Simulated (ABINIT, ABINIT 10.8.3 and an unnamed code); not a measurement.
**GeS (Pnma): one GW calculation in two programs**

At matched settings, how closely do two programs agree for GeS (Pnma)?

Main program and level: ABINIT 10.8.3 and the unnamed code; PBE and many-body steps on it, plane waves.

This is a report of a sequence of runs, with most program output left out.

## 1. Set-up

The structure is orthorhombic, space group Pnma (No. 62). Conventional cell: a = 10.481 Å, b = 3.646 Å, c = 4.299 Å, α = 90.00°, β = 90.00°, γ = 90.00°. Ge has 3 S at 2.44 to 2.45 Å nearest. S has 3 Ge at 2.44 to 2.45 Å nearest. Farther neighbours and most contacts between anions are not listed.

As a file:

```cif
data_structure
_symmetry_space_group_name_H-M 'Pnma'
_symmetry_Int_Tables_number 62
_cell_length_a 10.4810
_cell_length_b 3.6460
_cell_length_c 4.2990
_cell_angle_alpha 90.000
_cell_angle_beta 90.000
_cell_angle_gamma 90.000
_cell_volume 164.28
loop_
_atom_site_label
_atom_site_type_symbol
_atom_site_symmetry_multiplicity
_atom_site_Wyckoff_symbol
_atom_site_fract_x
_atom_site_fract_y
_atom_site_fract_z
_atom_site_occupancy
Ge1 Ge 4 c 0.12210 0.25000 0.12770 1
S1 S 4 c 0.84950 0.25000 0.50230 1
```

The cell and positions come from the Crystallography Open Database and are kept as given unless a step says otherwise.

## 2. Empty states on the mesh, 1×4×4 mesh, 430 bands

This step: ABINIT 10.8.3; DFT, PBE, plane waves, norm-conserving pseudopotentials.

The sums over transitions need many empty states on a uniform mesh; this step solves for them.

run.abi reads:

```
acell 3*1.0 Angstrom
rprim 
  10.481000000000 0.000000000000 0.000000000000
  0.000000000000 3.646000000000 0.000000000000
  0.000000000000 0.000000000000 4.299000000000
ntypat 2
znucl 32 16
natom 8
typat 1 1 1 1 2 2 2 2
xred 
  0.122100000000 0.250000000000 0.127700000000
  0.377900000000 0.750000000000 0.627700000000
  0.622100000000 0.250000000000 0.372300000000
  0.877900000000 0.750000000000 0.872300000000
  0.849500000000 0.250000000000 0.502300000000
  0.650500000000 0.750000000000 0.002300000000
  0.349500000000 0.250000000000 0.997700000000
  0.150500000000 0.750000000000 0.497700000000
pp_dirpath "pseudos"
pseudos "Ge.upf, S.upf"
ecut 56
ngkpt 1 4 4
nshiftk 1
shiftk 0 0 0
kptopt 1
chksymbreak 0
iscf -2
irdden 1
istwfk *1
nband 430
nbdbuf 38
tolwfr 1e-09
nstep 60
prtvol 0
indata_prefix "in"
outdata_prefix "out"
tmpdata_prefix "tmp"
```

Run with:

```console
$ OMP_NUM_THREADS=1 mpirun -n 9 abinit run.abi > log
```

Numbers from this step:

```
gap                                                           : 1.131 eV
k of the valence top                                          : 0, 0, 0
k of the conduction bottom                                    : 0, 0, 0
least direct gap                                              : 1.131 eV
k points computed                                             : 9
lowest point of the top converged band, above the valence top : 83.2924 eV
```

On this mesh the gap is 1.131 eV.

The density comes from a self-consistent run that is not shown.

## 3. Screening, 1×4×4 mesh, 193 bands, screening to 141.5 eV

The RPA dielectric matrix is built and inverted for each q.

This step: RPA screening on PBE, plane waves, norm-conserving pseudopotentials.

Changes to run.abi since step 2:

```diff
@@ -26,10 +26,11 @@
 chksymbreak 0
-iscf -2
-irdden 1
 istwfk *1
-nband 430
-nbdbuf 38
-tolwfr 1e-09
-nstep 60
-prtvol 0
+occopt 1
+irdwfk 1
+optdriver 3
+nband 193
+ecuteps 5.2
+inclvkb 2
+awtr 1
+symchi 1
 indata_prefix "in"
```

Run with:

```console
$ OMP_NUM_THREADS=1 mpirun -n 16 abinit run.abi > log
```

Numbers from this step:

```
ε∞ with local fields, on this mesh, along the program's q direction : 11.82
the same without local fields                                       : 13.67
plasma frequency                                                    : 30.66 eV
plane waves in the screening matrix                                 : 635
```

Local fields lower ε∞ by 14 %. On a Γ-centred mesh this coarse the value itself is usually too large, while a short band sum pulls it down.

## 4. ABINIT, norm-conserving, Godby-Needs plasmon pole

The self-energy is evaluated for the states that the input lists, and the levels follow from it, in one-shot runs by the linearised quasiparticle equation.

This step: G0W0 on PBE, plane waves, norm-conserving pseudopotentials.

Changes to run.abi since step 3:

```diff
@@ -29,8 +29,15 @@
 irdwfk 1
-optdriver 3
+optdriver 4
 nband 193
+gwcalctyp 0
+ecutsigx 56
+symsigma 1
+nkptgw 1
+kptgw 
+  0.0000000000 0.0000000000 0.0000000000
+bdgw 
+  55 58
 ecuteps 5.2
-inclvkb 2
-awtr 1
-symchi 1
+irdscr 1
+ppmodel 1
 indata_prefix "in"
```

This step gave:

| Property | Result |
| --- | --- |
| G0W0 gap on the points computed | 1.691 eV |
| starting gap on the mesh | 1.131 eV |
| k of the valence top | 0, 0, 0 |
| k of the conduction bottom | 0, 0, 0 |
| Z at the valence top | 0.775 |
| Z at the conduction bottom | 0.794 |
| least direct G0W0 gap on the computed points | 1.691 eV |

The gap on the mesh goes from 1.13 eV to 1.69 eV, a correction of +0.56 eV.

## 5. The unnamed code, norm-conserving, Godby-Needs plasmon pole

This step: unnamed code; G0W0 on PBE, plane waves, norm-conserving pseudopotentials.

Now the one-shot GW correction: screening in the RPA, then the self-energy of the levels asked for.

input.yaml reads:

```yaml
crystal:
  lattice:
    - [10.481, 0.0, 0.0]
    - [0.0, 3.646, 0.0]
    - [0.0, 0.0, 4.299]
  atoms:
    - { symbol: Ge, position: [0.1221, 0.25, 0.1277] }
    - { symbol: Ge, position: [0.3779, 0.75, 0.6277] }
    - { symbol: Ge, position: [0.6221, 0.25, 0.3723] }
    - { symbol: Ge, position: [0.8779, 0.75, 0.8723] }
    - { symbol: S, position: [0.8495, 0.25, 0.5023] }
    - { symbol: S, position: [0.6505, 0.75, 0.0023] }
    - { symbol: S, position: [0.3495, 0.25, 0.9977] }
    - { symbol: S, position: [0.1505, 0.75, 0.4977] }
kpoints:
  mp_grid: { grid: [1, 4, 4] }
hamiltonian:
  xc: pbe
  pseudopotentials: { kind: nc, accuracy: stringent }
scf:
  occupations: { method: fixed }
gw:
  n_empty_bands: 137
  ecut_chi: 141.5
  qp_bands: [v2, c2]
  qp_kpoints: [[0.0, 0.0, 0.0]]
  screening: { model: godby_needs }
  pair_densities: pseudo
  plasmon_pole_fit_frequency: 30.6601
basis:
  ecutwfc: 1523.84
```

Run with:

```console
$ dft run input.yaml --threads 16 --pin off --max-ram 29491MiB --backend cpu --events-out ev --progress --plain --runs-dir out
```

Run time: 35 s. Hardware: 16 threads; peak memory 4.8 GiB.

Numbers from this step:

* G0W0 gap on the points computed: 1.603 eV
* starting gap on the mesh: 1.109 eV
* Z at the valence top: 0.7721
* Z at the conduction bottom: 0.7910
* k of the valence top: 0, 0, 0
* k of the conduction bottom: 0, 0, 0
* gap by the linearised equation: 1.604 eV

Against G0W0 in ABINIT (1×4×4 mesh, 193 bands, screening to 141.5 eV, Godby-Needs plasmon pole), the gap moves by −0.088 eV.

## 6. The unnamed code, PAW, contour deformation

This step: G0W0 on PBE, plane waves, PAW.

Changes to input.yaml since step 5:

```diff
@@ -18,3 +18,2 @@
   xc: pbe
-  pseudopotentials: { kind: nc, accuracy: stringent }
 scf:
@@ -26,6 +25,2 @@
   qp_kpoints: [[0.0, 0.0, 0.0]]
-  screening: { model: godby_needs }
-  pair_densities: pseudo
-  plasmon_pole_fit_frequency: 30.6601
-basis:
-  ecutwfc: 1523.84
+  screening: { model: contour_deformation }
```

Wall time 15 s (16 threads); peak memory 1.2 GiB; 3.4 min of CPU time.

This step gave:

* G0W0 gap on the points computed: 1.470 eV
* starting gap on the mesh: 1.105 eV
* Z at the valence top: 0.7454
* Z at the conduction bottom: 0.7661
* k of the valence top: 0, 0, 0
* k of the conduction bottom: 0, 0, 0
* gap by the linearised equation: 1.472 eV

Against G0W0 in ABINIT (1×4×4 mesh, 193 bands, screening to 141.5 eV, Godby-Needs plasmon pole), the gap moves by −0.221 eV.

## 7. The unnamed code, norm-conserving, contour deformation

This step: G0W0 on PBE, plane waves, norm-conserving pseudopotentials.

Changes to input.yaml since step 6:

```diff
@@ -18,2 +18,3 @@
   xc: pbe
+  pseudopotentials: { kind: nc, accuracy: stringent }
 scf:
@@ -26 +27,4 @@
   screening: { model: contour_deformation }
+  pair_densities: pseudo
+basis:
+  ecutwfc: 1523.84
```

Run time: 43 s. Hardware: 16 threads; peak memory 4.8 GiB.

Numbers from this step:

```
G0W0 gap on the points computed : 1.622 eV
starting gap on the mesh        : 1.109 eV
k of the valence top            : 0, 0, 0
k of the conduction bottom      : 0, 0, 0
gap by the linearised equation  : 1.624 eV
```

Against G0W0 in the unnamed code (1×4×4 mesh, 177 bands, screening to 141.5 eV, contour deformation), the gap moves by +0.152 eV.

## 8. The runs together

Times are wall times on the hardware named with each run, good to a factor of about two. A run's time includes the screening step that it read.

```csv
run,mesh,bands,screening cutoff (eV),DFT gap (eV),gap on the mesh (eV),direct (eV),ε∞ used,time
"ABINIT, norm-conserving, Godby-Needs plasmon pole",1×4×4,193,141.5,1.131,1.691,1.691,11.82,-
"unnamed code, norm-conserving, Godby-Needs plasmon pole",1×4×4,193,141.5,1.109,1.603,-,15.98,35 s
"unnamed code, PAW, contour deformation",1×4×4,177,141.5,1.105,1.470,-,16.03,15 s
"unnamed code, norm-conserving, contour deformation",1×4×4,193,141.5,1.109,1.622,-,15.98,43 s
```

## 9. Results

| Quantity | Value |
| --- | --- |
| ABINIT, norm-conserving, Godby-Needs plasmon pole | 1.691 eV |
| unnamed code, norm-conserving, Godby-Needs plasmon pole | 1.603 eV |
| unnamed code, PAW, contour deformation | 1.470 eV |
| unnamed code, norm-conserving, contour deformation | 1.622 eV |
| known limits | not at the basis limit; no spin-orbit coupling; coarse k mesh |

**Reading.** The unnamed code, norm-conserving, Godby-Needs plasmon pole lies −0.088 eV from ABINIT, norm-conserving, Godby-Needs plasmon pole; the starts differ by −0.022 eV and the shifts by −0.066 eV. The unnamed code, PAW, contour deformation lies −0.221 eV from ABINIT, norm-conserving, Godby-Needs plasmon pole; the starts differ by −0.026 eV and the shifts by −0.196 eV. The unnamed code, norm-conserving, contour deformation lies −0.069 eV from ABINIT, norm-conserving, Godby-Needs plasmon pole; the starts differ by −0.022 eV and the shifts by −0.047 eV. Rows with PAW differ in potentials and in the treatment of core-valence exchange; only pairs with norm-conserving files and the same frequency model test the programs themselves. The unnamed code builds its density on the GW mesh itself and its time holds the whole chain; ABINIT read a density from a denser mesh. Bands and cutoff are finite, so the gap is not at the basis limit. The miss can reach some tenths of an eV and take either sign; the mesh is an error of its own. In the G0W0 runs levels were corrected at 1 k point alone, so a gap called «on the mesh» is the least over those, and an edge elsewhere would be missed. The 1×4×4 mesh is coarse for this cell (its supercell is 10 Å along the shortest edge). The RPA ε∞ on it, from the PBE start, is 11.44, 12.22 and 24.30; such meshes misread the long-range screening, most where the gap is narrow. The many-body steps are scalar-relativistic: spin-orbit coupling is not in them.

[Paths, hosts, dates, memory and timing lines, banners, echoed tables and standing remarks are left out of the program output.]

[Logs are printed without paths, hosts, clocks, repeated set-up lines and the standing remarks that a program may print on its own settings, such as how far it seeks lower states.]

[Runs of the session that timed out or met a known fault of the program may be left out.]

[Hosts, paths, dates, database ids (printed as entryN), source tags and the programs' standing remarks are cut or masked in the printed files.]

[G0W0 gaps are taken among the corrected bands and points alone; a level outside them can change the order at an edge.]

[Where the unnamed code stands beside ABINIT at settings called matched, ABINIT's density can come from a denser mesh and the files from another edition; pairs whose starting gaps differed by over 0.03 eV were left out, so agreement reads better than it is.]
